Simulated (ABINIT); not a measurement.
# KMgF3 (Pm-3m): one start, several treatments of the self-energy, part 2 of 3

Aim: compare treatments of exchange, screening and correlation for the gap of KMgF3 (Pm-3m).

ABINIT 10.8.3.22 (patched build); PBE and many-body steps on it, plane waves. Known limits of the many-body steps: not at the basis limit; coarse k mesh.

So far. Step 5 (G0W0, Hybertsen-Louie plasmon pole): Against G0W0 in ABINIT (2×2×2 mesh, 67 bands, screening to 122.5 eV, Godby-Needs plasmon pole), the gap moves by +0.500 eV. Step 6 (G0W0, von der Linden-Horsch plasmon pole): Against G0W0 in ABINIT (2×2×2 mesh, 67 bands, screening to 122.5 eV, Godby-Needs plasmon pole), the gap moves by +0.145 eV.

### 7. G0W0, Engel-Farid plasmon pole

Level of this step: G0W0 on PBE, plane waves, norm-conserving pseudopotentials (ABINIT).

Contents of run.abi:

```
acell 3*1.0 Angstrom
rprim 
  3.985900000000 0.000000000000 0.000000000000
  0.000000000000 3.985900000000 0.000000000000
  0.000000000000 0.000000000000 3.985900000000
ntypat 3
znucl 19 12 9
natom 5
typat 1 2 3 3 3
xred 
  0.500000000000 0.500000000000 0.500000000000
  0.000000000000 0.000000000000 0.000000000000
  0.500000000000 0.000000000000 0.000000000000
  0.000000000000 0.500000000000 0.000000000000
  0.000000000000 0.000000000000 0.500000000000
pp_dirpath "pseudos"
pseudos "K.upf, Mg.upf, F.upf"
ecut 38
ngkpt 2 2 2
nshiftk 1
shiftk 0 0 0
kptopt 1
chksymbreak 0
istwfk *1
occopt 1
irdwfk 1
optdriver 4
nband 67
gwcalctyp 0
ecutsigx 38
symsigma 1
nkptgw 2
kptgw 
  0.5000000000 0.5000000000 0.5000000000
  0.0000000000 0.0000000000 0.0000000000
bdgw 
  18 23
  18 23
ecuteps 4.5
irdscr 1
ppmodel 4
indata_prefix "in"
outdata_prefix "out"
tmpdata_prefix "tmp"
```

Started as:

```sh
$ abinit run.abi > log
```

The log of the run:

```text
.Version 10.8.3.22 of ABINIT. v10.8.2 released Aug 2026.

 Symmetries : space group Pm -3 m (#221); Bravais cP (primitive cubic)
[... echo of the input left out ...]
== DATASET  1 ==================================================================
-   mpi_nproc: 1, omp_nthreads: -1 (-1 if OMP is not activated)

--- !DatasetInfo
iteration_state: {dtset: 1, }
dimensions: {natom: 5, nkpt: 4, mband: 67, nsppol: 1, nspinor: 1, nspden: 1, mpw: 4801, }
cutoff_energies: {ecut:  38.0, pawecutdg:  -1.0, }
[...]
Band     E0 <VxcDFT>   SigX SigC(E0)      Z dSigC/dE  Sig(E)    E-E0       E
[...]
22  10.942 -10.106  -4.678  -2.650   0.912  -0.096  -7.572   2.534  13.476
       23  10.942 -10.106  -4.678  -2.650   0.912  -0.096  -7.572   2.534  13.476

== END DATASET(S) ==============================================================
================================================================================

 -outvars: echo values of variables after computation  --------
           etotal      0.0000000000E+00
            nband          67
             nkpt           4
          spgroup         221
 [... the other variables as echoed above ...]

 Calculation completed.
```

Elapsed: 6 s, on 1 MPI rank of Arm Neoverse V1, shared host; peak memory 0.25 GiB.

Numbers from this step:

```
G0W0 gap on the points computed              : 11.08 eV
starting gap on the mesh                     : 7.354 eV
k of the valence top                         : 0.5, 0.5, 0.5
k of the conduction bottom                   : 0, 0, 0
least direct G0W0 gap on the computed points : 11.45 eV
```

Against G0W0 in ABINIT (2×2×2 mesh, 67 bands, screening to 122.5 eV, Godby-Needs plasmon pole), the gap moves by −0.016 eV.

### 8. One-shot SEX

This step: one-shot SEX on PBE, plane waves, norm-conserving pseudopotentials.

Changes to run.abi since step 7:

```diff
@@ -28,3 +28,3 @@
 nband 67
-gwcalctyp 0
+gwcalctyp 6
 ecutsigx 38
@@ -40,3 +40,2 @@
 irdscr 1
-ppmodel 4
 indata_prefix "in"
```

Started as:

```sh
$ abinit run.abi > log
```

The log of the run:

```text
.Version 10.8.3.22 of ABINIT. v10.8.2 released Aug 2026.

 Symmetries : space group Pm -3 m (#221); Bravais cP (primitive cubic)
[... echo of the input left out ...]
== DATASET  1 ==================================================================
-   mpi_nproc: 1, omp_nthreads: -1 (-1 if OMP is not activated)

--- !DatasetInfo
iteration_state: {dtset: 1, }
dimensions: {natom: 5, nkpt: 4, mband: 67, nsppol: 1, nspinor: 1, nspden: 1, mpw: 4801, }
cutoff_energies: {ecut:  38.0, pawecutdg:  -1.0, }
[...]
Band     E0 <VxcDFT>   SigX SigC(E0)      Z dSigC/dE  Sig(E)    E-E0       E
[...]
22  10.942 -10.106  -4.678   1.607   1.000   0.000  -3.071   7.036  17.977
       23  10.942 -10.106  -4.678   1.607   1.000   0.000  -3.071   7.036  17.977

== END DATASET(S) ==============================================================
================================================================================

 -outvars: echo values of variables after computation  --------
           etotal      0.0000000000E+00
            nband          67
             nkpt           4
          spgroup         221
 [... the other variables as echoed above ...]

 Calculation completed.
```

Elapsed: 4.4 s, on 1 MPI rank; peak memory 0.25 GiB.

Numbers from this step:

```yaml
quasiparticle_gap_on_the_points_computed: 9.080 eV
starting_gap_on_the_mesh: 7.354 eV
k_of_the_valence_top: 0.5, 0.5, 0.5
k_of_the_conduction_bottom: 0, 0, 0
least_direct_quasiparticle_gap_on_the_computed_points: 9.494 eV
```

Against G0W0 in ABINIT (2×2×2 mesh, 67 bands, screening to 122.5 eV, Godby-Needs plasmon pole), the gap moves by −2.018 eV.

### 9. One-shot COHSEX

This step: one-shot COHSEX on PBE, plane waves, norm-conserving pseudopotentials.

Changes to run.abi since step 8:

```diff
@@ -28,3 +28,3 @@
 nband 67
-gwcalctyp 6
+gwcalctyp 7
 ecutsigx 38
```

Started as:

```sh
$ abinit run.abi > log
```

The log of the run:

```text
.Version 10.8.3.22 of ABINIT. v10.8.2 released Aug 2026.

 Symmetries : space group Pm -3 m (#221); Bravais cP (primitive cubic)
[... echo of the input left out ...]
== DATASET  1 ==================================================================
-   mpi_nproc: 1, omp_nthreads: -1 (-1 if OMP is not activated)

--- !DatasetInfo
iteration_state: {dtset: 1, }
dimensions: {natom: 5, nkpt: 4, mband: 67, nsppol: 1, nspinor: 1, nspden: 1, mpw: 4801, }
cutoff_energies: {ecut:  38.0, pawecutdg:  -1.0, }
[...]
Band     E0 <VxcDFT>   SigX SigC(E0)      Z dSigC/dE  Sig(E)    E-E0       E
[...]
22  10.942 -10.106  -4.678  -3.878   1.000   0.000  -8.556   1.550  12.492
       23  10.942 -10.106  -4.678  -3.878   1.000   0.000  -8.556   1.550  12.492

== END DATASET(S) ==============================================================
================================================================================

 -outvars: echo values of variables after computation  --------
           etotal      0.0000000000E+00
            nband          67
             nkpt           4
          spgroup         221
 [... the other variables as echoed above ...]

 Calculation completed.
```

Run time: 4.5 s. Hardware: 1 MPI rank; peak memory 0.25 GiB.

This step gave:

```yaml
quasiparticle_gap_on_the_points_computed: 12.32 eV
starting_gap_on_the_mesh: 7.354 eV
k_of_the_valence_top: 0.5, 0.5, 0.5
k_of_the_conduction_bottom: 0, 0, 0
least_direct_quasiparticle_gap_on_the_computed_points: 12.69 eV
```

Against G0W0 in ABINIT (2×2×2 mesh, 67 bands, screening to 122.5 eV, Godby-Needs plasmon pole), the gap moves by +1.220 eV.

### 10. One-shot Hartree-Fock

This step: one-shot Hartree-Fock on PBE, plane waves, norm-conserving pseudopotentials.

Changes to run.abi since step 9:

```diff
@@ -27,4 +27,4 @@
 optdriver 4
-nband 67
-gwcalctyp 7
+nband 24
+gwcalctyp 5
 ecutsigx 38
@@ -38,4 +38,4 @@
   18 23
-ecuteps 4.5
-irdscr 1
+ixc_sigma 40
+fftgw 31
 indata_prefix "in"
```

Started as:

```sh
$ abinit run.abi > log
```

The log of the run:

```text
.Version 10.8.3.22 of ABINIT. v10.8.2 released Aug 2026.

 Symmetries : space group Pm -3 m (#221); Bravais cP (primitive cubic)
[... echo of the input left out ...]
== DATASET  1 ==================================================================
-   mpi_nproc: 1, omp_nthreads: -1 (-1 if OMP is not activated)

--- !DatasetInfo
iteration_state: {dtset: 1, }
dimensions: {natom: 5, nkpt: 4, mband: 24, nsppol: 1, nspinor: 1, nspden: 1, mpw: 4801, }
cutoff_energies: {ecut:  38.0, pawecutdg:  -1.0, }
[...]
Band     E0 <VxcDFT>   SigX SigC(E0)      Z dSigC/dE  Sig(E)    E-E0       E
[...]
22  10.942 -10.106  -4.678   0.000   1.000   0.000  -4.678   5.428  16.370
       23  10.942 -10.106  -4.678   0.000   1.000   0.000  -4.678   5.428  16.370

== END DATASET(S) ==============================================================
================================================================================

 -outvars: echo values of variables after computation  --------
           etotal      0.0000000000E+00
            nband          24
             nkpt           4
          spgroup         221
 [... the other variables as echoed above ...]

 Calculation completed.
```

Run time: 4.1 s. Hardware: 1 MPI rank; peak memory 0.24 GiB.

Numbers from this step:

```yaml
quasiparticle_gap_on_the_points_computed: 19.41 eV
starting_gap_on_the_mesh: 7.354 eV
k_of_the_valence_top: 0.5, 0.5, 0.5
k_of_the_conduction_bottom: 0, 0, 0
least_direct_quasiparticle_gap_on_the_computed_points: 19.68 eV
```

Against G0W0 in ABINIT (2×2×2 mesh, 67 bands, screening to 122.5 eV, Godby-Needs plasmon pole), the gap moves by +8.316 eV.

### 11. Screening, 2×2×2 mesh, 67 bands, screening to 122.5 eV

This step: RPA screening on PBE, plane waves, norm-conserving pseudopotentials.

Changes to run.abi since step 10:

```diff
@@ -26,16 +26,14 @@
 irdwfk 1
-optdriver 4
-nband 24
-gwcalctyp 5
-ecutsigx 38
-symsigma 1
-nkptgw 2
-kptgw 
-  0.5000000000 0.5000000000 0.5000000000
-  0.0000000000 0.0000000000 0.0000000000
-bdgw 
-  18 23
-  18 23
-ixc_sigma 40
-fftgw 31
+optdriver 3
+nband 67
+ecuteps 4.5
+inclvkb 2
+awtr 1
+symchi 1
+gwcalctyp 2
+nfreqre 16
+freqremax 40 eV
+nfreqim 8
+spmeth 1
+nomegasf 120
 indata_prefix "in"
```

Started as:

```sh
$ abinit run.abi > log
```

The log of the run:

```text
.Version 10.8.3.22 of ABINIT. v10.8.2 released Aug 2026.

 Symmetries : space group Pm -3 m (#221); Bravais cP (primitive cubic)
[... echo of the input left out ...]
== DATASET  1 ==================================================================
-   mpi_nproc: 1, omp_nthreads: -1 (-1 if OMP is not activated)

--- !DatasetInfo
iteration_state: {dtset: 1, }
dimensions: {natom: 5, nkpt: 4, mband: 67, nsppol: 1, nspinor: 1, nspden: 1, mpw: 4801, }
cutoff_energies: {ecut:  38.0, pawecutdg:  -1.0, }
electrons: {nelect:   4.00000000E+01, charge:   0.00000000E+00, occopt:   1.00000000E+00, tsmear:   1.00000000E-02, }

 SCREENING: Calculation of the susceptibility and dielectric matrices

 Based on a program developped by R.W. Godby, V. Olevano, G. Onida, and L. Reining.
 Incorporated in ABINIT by V. Olevano, G.-M. Rignanese, and M. Torrent.
.Using double precision arithmetic ; gwpc =  8

[... cell and pseudopotentials left out ...]
--------------------------------------------------------------------------------

 ==== K-mesh for the wavefunctions ====
 Number of points in the irreducible wedge :     4
[... list of points left out ...]
 Together with 48 symmetry operations and time-reversal symmetry
 yields     8 points in the full Brillouin Zone.

 ==== Q-mesh for the screening function ====
 Number of points in the irreducible wedge :     4
[... list of points left out ...]
 Together with 48 symmetry operations and time-reversal symmetry
 yields     8 points in the full Brillouin Zone.

 setmesh: FFT mesh size selected  =    27x   27x   27
          total number of points  =        19683

 vcoul_init : cutoff-mode = AUXILIARY_FUNCTION
 q-points for optical limit:   1
     1)      0.000010    0.000020    0.000030

- screening: taking advantage of time-reversal symmetry
- Maximum band index for partially occupied states nbvw = 20
- Remaining bands to be divided among processors   nbcw = 47
- Number of bands treated by each node ~47

 Number of electrons calculated from density =   40.0000; Expected =   40.0000
 average of density, n =  0.093602
 r_s =    1.3663
 omega_plasma =   29.5119 [eV]

 calculating chi0 at frequencies [eV] :
  1    0.000000E+00    0.000000E+00
  2    2.666667E+00    0.000000E+00
  3    5.333333E+00    0.000000E+00
[...]
23    0.000000E+00    7.516176E+01
 24    0.000000E+00    1.058286E+02

--------------------------------------------------------------------------------
  q-point number  1        q = ( 0.000000, 0.000000, 0.000000) [r.l.u.]
--------------------------------------------------------------------------------
[... chi0 elements left out ...]
  [... further frequencies ...]

 No. of calculated frequencies >  15, stop printing
 For q-point:  0.000010 0.000020 0.000030
  dielectric constant =   2.0232
  dielectric constant without local fields =   2.1621

  Average fulfillment of the sum rule on Im[epsilon] for q-point    1 :     33.88  [%]
[... wings left out ...]
  q-point number  2        q = ( 0.500000, 0.000000, 0.000000) [r.l.u.]
--------------------------------------------------------------------------------
[... chi0 elements left out ...]
  [... further frequencies ...]

 No. of calculated frequencies >  15, stop printing
  Average fulfillment of the sum rule on Im[epsilon] for q-point    2 :     41.64  [%]

 [... 2 further q-points ...]
```

Wall time 20 s (1 MPI rank); peak memory 0.26 GiB.

This step gave:

```
ε∞ with local fields, on this mesh, along the program's q direction : 2.023
the same without local fields                                       : 2.162
plasma frequency                                                    : 29.51 eV
plane waves in the screening matrix                                 : 179
```

### 12. G0W0, contour deformation

This step: G0W0 on PBE, plane waves, norm-conserving pseudopotentials.

Changes to run.abi since step 11:

```diff
@@ -26,14 +26,16 @@
 irdwfk 1
-optdriver 3
+optdriver 4
 nband 67
+gwcalctyp 2
+ecutsigx 38
+symsigma 1
+nkptgw 2
+kptgw 
+  0.5000000000 0.5000000000 0.5000000000
+  0.0000000000 0.0000000000 0.0000000000
+bdgw 
+  18 23
+  18 23
 ecuteps 4.5
-inclvkb 2
-awtr 1
-symchi 1
-gwcalctyp 2
-nfreqre 16
-freqremax 40 eV
-nfreqim 8
-spmeth 1
-nomegasf 120
+irdscr 1
 indata_prefix "in"
```

Started as:

```sh
$ abinit run.abi > log
```

The log of the run:

```text
.Version 10.8.3.22 of ABINIT. v10.8.2 released Aug 2026.

 Symmetries : space group Pm -3 m (#221); Bravais cP (primitive cubic)
[... echo of the input left out ...]
== DATASET  1 ==================================================================
-   mpi_nproc: 1, omp_nthreads: -1 (-1 if OMP is not activated)

--- !DatasetInfo
iteration_state: {dtset: 1, }
dimensions: {natom: 5, nkpt: 4, mband: 67, nsppol: 1, nspinor: 1, nspden: 1, mpw: 4801, }
cutoff_energies: {ecut:  38.0, pawecutdg:  -1.0, }
[...]
Band     E0 <VxcDFT>   SigX SigC(E0)      Z dSigC/dE  Sig(E)    E-E0       E
[...]
23  10.942 -10.106  -4.678  -2.609   0.895  -0.118  -7.583   2.523  13.465
       23   0.000   0.000   0.000  -0.000   0.000   0.000  -0.000  -0.000  -0.000

== END DATASET(S) ==============================================================
================================================================================

 -outvars: echo values of variables after computation  --------
           etotal      0.0000000000E+00
            nband          67
             nkpt           4
          spgroup         221
 [... the other variables as echoed above ...]

 Calculation completed.
```

The job ended after 7.2 s (1 MPI rank; peak memory 0.29 GiB).

Numbers from this step:

```yaml
g0w0_gap_on_the_points_computed: 11.08 eV
starting_gap_on_the_mesh: 7.354 eV
k_of_the_valence_top: 0.5, 0.5, 0.5
k_of_the_conduction_bottom: 0, 0, 0
least_direct_g0w0_gap_on_the_computed_points: 11.43 eV
```

Against G0W0 in ABINIT (2×2×2 mesh, 67 bands, screening to 122.5 eV, Godby-Needs plasmon pole), the gap moves by −0.021 eV.

[end of part 2 of 3]

[Paths, hosts, dates, memory and timing lines, banners, echoed tables and standing remarks are left out of the program output.]

[Logs are printed without paths, hosts, clocks, repeated set-up lines and the standing remarks that a program may print on its own settings, such as how far it seeks lower states.]

[Runs of the session that timed out or met a known fault of the program may be left out.]

[Hosts, paths, dates, database ids (printed as entryN), source tags and the programs' standing remarks are cut or masked in the printed files.]

[G0W0 gaps are taken among the corrected bands and points alone; a level outside them can change the order at an edge.]

[Where the unnamed code stands beside ABINIT at settings called matched, ABINIT's density can come from a denser mesh and the files from another edition; pairs whose starting gaps differed by over 0.03 eV were left out, so agreement reads better than it is.]
